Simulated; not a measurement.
# Deformation potentials of CO2 (Pa-3) by GW, part 3 of 3

Does the cheap functional get the change of gap under strain right for CO2 (Pa-3)?

A semilocal functional, HSE06 and G0W0, plane waves, PAW. Known limits of the many-body steps: not at the basis limit; coarse k mesh.

So far. Step 20 (Biaxial in xy +3.0 %: G0W0): The gap on the mesh goes from 6.77 eV to 10.50 eV, a correction of +3.73 eV. Between the two edge states, bare exchange in place of the xc potential would open the gap by 10.06 eV, and correlation takes back 6.33 eV. Step 21 (Biaxial in xy +3.0 %: HSE06): The gap stands +1.74 eV against PBE.

## Step 23: Uniaxial along x -0.5 %: PBE

The input, input.yaml:

```yaml
crystal:
  lattice:
    - [5.4695879136, 0.0, 0.0]
    - [0.0, 5.49707328, 0.0]
    - [0.0, 0.0, 5.49707328]
  atoms:
    - { symbol: C, position: [0.0, 0.0, 0.0] }
    - { symbol: C, position: [0.5, 0.0, 0.5] }
    - { symbol: C, position: [0.5, 0.5, 0.0] }
    - { symbol: C, position: [0.0, 0.5, 0.5] }
    - { symbol: O, position: [0.12332035, 0.1231213537, 0.1220969537] }
    - { symbol: O, position: [0.37667965, 0.8768786463, 0.6220969537] }
    - { symbol: O, position: [0.62332035, 0.3768786463, 0.8779030463] }
    - { symbol: O, position: [0.87667965, 0.6231213537, 0.3779030463] }
    - { symbol: O, position: [0.87667965, 0.8768786463, 0.8779030463] }
    - { symbol: O, position: [0.62332035, 0.1231213537, 0.3779030463] }
    - { symbol: O, position: [0.37667965, 0.6231213537, 0.1220969537] }
    - { symbol: O, position: [0.12332035, 0.3768786463, 0.6220969537] }
kpoints:
  mp_grid: { grid: [4, 4, 4] }
  band_path:
    path:
      - [0.0, 0.0, 0.0]
      - [0.0, 0.5, 0.0]
      - [0.5, 0.5, 0.0]
      - [0.5, 0.5, 0.5]
      - [0.5, 0.0, 0.0]
    npoints: 1
hamiltonian:
  xc: pbe
  pseudopotentials: { kind: paw, paw: { folder: soft_1 } }
scf:
  occupations: { method: fermi_dirac, width: 0.02 }
  n_extra_bands: 8
output:
  eigenvalues: true
  forces: true
  stress: true
  write_density: true
  write_potential: true
  elf: true
  volumetric_format: npy
```

Launch:

```
> dft run input.yaml --threads 3 --pin off --max-ram 92160MiB --backend cuda --events-out ev --progress --plain --runs-dir out --devices 1 --max-vram 13GiB
```

Elapsed: 12 s, on 1 × NVIDIA H100 80GB HBM3 (shared by 6 runs) with 3 threads of AMD EPYC 7R13 (Zen 3), shared host; peak memory 0.95 GiB.

Numbers from this step:

| Property | Result |
| --- | --- |
| pressure | 2.272 GPa |
| gap | 6.861 eV |
| valence top at | Γ |
| conduction bottom at | Γ |
| least direct gap | 6.861 eV |

The gap is direct, at Γ.

## Step 24: Uniaxial along x -0.5 %: G0W0

This step: G0W0 on PBE, plane waves, PAW; PAW set soft_1.

input.yaml, the sections that differ from step 23:

```yaml
kpoints:
  mp_grid: { grid: [2, 2, 2] }
scf:
  occupations: { method: fixed }
gw:
  n_empty_bands: 624
  ecut_chi: 140
  qp_bands: [v4, c4]
  qp_kpoints: band_edges
  screening: { model: contour_deformation }
# crystal, hamiltonian: as in step 23
# output: removed
```

Elapsed: 15 s, on 1 × NVIDIA H100 80GB HBM3 (shared by 6 runs) with 3 threads; peak memory 1.6 GiB; 18 s of CPU time.

This step gave:

```
bands summed                                 : 656
RPA ε∞ on this mesh (eigenvalues)            : 1.952, 1.954, 1.956
plane waves in the screening matrix          : 619
G0W0 gap on the mesh                         : 10.51 eV
k of the valence top                         : 0, 0, 0
k of the conduction bottom                   : 0, 0, 0
starting gap on the mesh                     : 6.861 eV
least direct G0W0 gap on the computed points : 10.51 eV
```

The gap on the mesh goes from 6.86 eV to 10.51 eV, a correction of +3.65 eV. Between the two edge states, bare exchange in place of the xc potential would open the gap by 10.18 eV, and correlation takes back 6.54 eV.

## Step 25: Uniaxial along x -0.5 %: HSE06

This step: DFT, HSE06, plane waves, PAW; PAW set soft_1.

Edit input.yaml of step 24 so:

```diff
@@ -20,4 +20,12 @@
   mp_grid: { grid: [2, 2, 2] }
+  band_path:
+    path:
+      - [0.0, 0.0, 0.0]
+      - [0.0, 0.5, 0.0]
+      - [0.5, 0.5, 0.0]
+      - [0.5, 0.5, 0.5]
+      - [0.5, 0.0, 0.0]
+    npoints: 1
 hamiltonian:
-  xc: pbe
+  xc: hse06
   pseudopotentials: { kind: paw, paw: { folder: soft_1 } }
@@ -25,7 +33,8 @@
   occupations: { method: fixed }
-gw:
-  n_empty_bands: 624
-  ecut_chi: 140
-  qp_bands: [v4, c4]
-  qp_kpoints: band_edges
-  screening: { model: contour_deformation }
+  n_extra_bands: 8
+output:
+  eigenvalues: true
+  write_density: true
+  write_potential: true
+  elf: true
+  volumetric_format: npy
```

Wall time 18 s (1 × NVIDIA H100 80GB HBM3 (shared by 6 runs) with 3 threads); peak memory 1.1 GiB; 15 s of CPU time.

Numbers from this step:

```
gap                  : 8.615 eV
valence top at       : Γ
conduction bottom at : Γ
least direct gap     : 8.615 eV
```

The gap stands +1.75 eV against PBE.

## Step 26: Gaps under strain

Gaps in eV; G0W0 is the start's gap plus the shift on one mesh and one count of bands for all cells.

| strain | PBE | G0W0@PBE | HSE06 | change, PBE | change, G0W0@PBE | change, HSE06 |
| --- | --- | --- | --- | --- | --- | --- |
| unstrained | 6.86 | 10.52 | 8.62 | - | - | - |
| hydrostatic -0.5 % | 6.88 | 10.51 | 8.64 | +0.018 | −0.001 | +0.021 |
| hydrostatic -3.0 % | 6.99 | 10.51 | 8.76 | +0.125 | −0.002 | +0.149 |
| uniaxial along z +4.0 % | 6.78 | 10.48 | 8.52 | −0.086 | −0.039 | −0.097 |
| biaxial in xy +3.0 % | 6.77 | 10.50 | 8.51 | −0.095 | −0.019 | −0.109 |
| uniaxial along x -0.5 % | 6.86 | 10.51 | 8.62 | −0.001 | −0.008 | +0.0002 |

## Step 27: Outcome

| Quantity | Value |
| --- | --- |
| unstrained | PBE 6.86, G0W0@PBE 10.52, HSE06 8.62 eV |
| hydrostatic -0.5 % | PBE 6.88, G0W0@PBE 10.51, HSE06 8.64 eV |
| hydrostatic -3.0 % | PBE 6.99, G0W0@PBE 10.51, HSE06 8.76 eV |
| uniaxial along z +4.0 % | PBE 6.78, G0W0@PBE 10.48, HSE06 8.52 eV |
| biaxial in xy +3.0 % | PBE 6.77, G0W0@PBE 10.50, HSE06 8.51 eV |
| uniaxial along x -0.5 % | PBE 6.86, G0W0@PBE 10.51, HSE06 8.62 eV |

In words: Hydrostatic -0.5 %: the G0W0@PBE gap changes by under 0.03 eV, which these settings can't resolve. Hydrostatic -3.0 %: the G0W0@PBE gap changes by under 0.03 eV, which these settings can't resolve. Uniaxial along z +4.0 %: the G0W0@PBE gap changes by −0.04 eV. Biaxial in xy +3.0 %: the G0W0@PBE gap changes by under 0.03 eV, which these settings can't resolve. PBE misses the unstrained G0W0@PBE gap by −3.65 eV but its changes by 0.127 eV at most. HSE06 misses the unstrained G0W0@PBE gap by −1.90 eV but its changes by 0.150 eV at most. Levels are read on the mesh, at the zone's corners and at the band edges found on the unstrained path, so a valley that moves off them is missed. The count of screening plane waves jumps between cells, which leaves noise of a few hundredths of an eV in G0W0. The 2×2×2 mesh is coarse for this cell (its supercell is 11 Å along the shortest edge). The RPA ε∞ on it, from the PBE start, is 1.95; such meshes misread the long-range screening, most where the gap is narrow.

[Paths, hosts, dates, memory and timing lines, banners, echoed tables and standing remarks are left out of the program output.]

[Logs are printed without paths, hosts, clocks, repeated set-up lines and the standing remarks that a program may print on its own settings, such as how far it seeks lower states.]

[Runs of the session that timed out or met a known fault of the program may be left out.]

[Cells called generated may have been cut or substituted from an entry of the Crystallography Open Database or the Materials Project.]

[Hosts, paths, dates, database ids (printed as entryN), source tags and the programs' standing remarks are cut or masked in the printed files.]
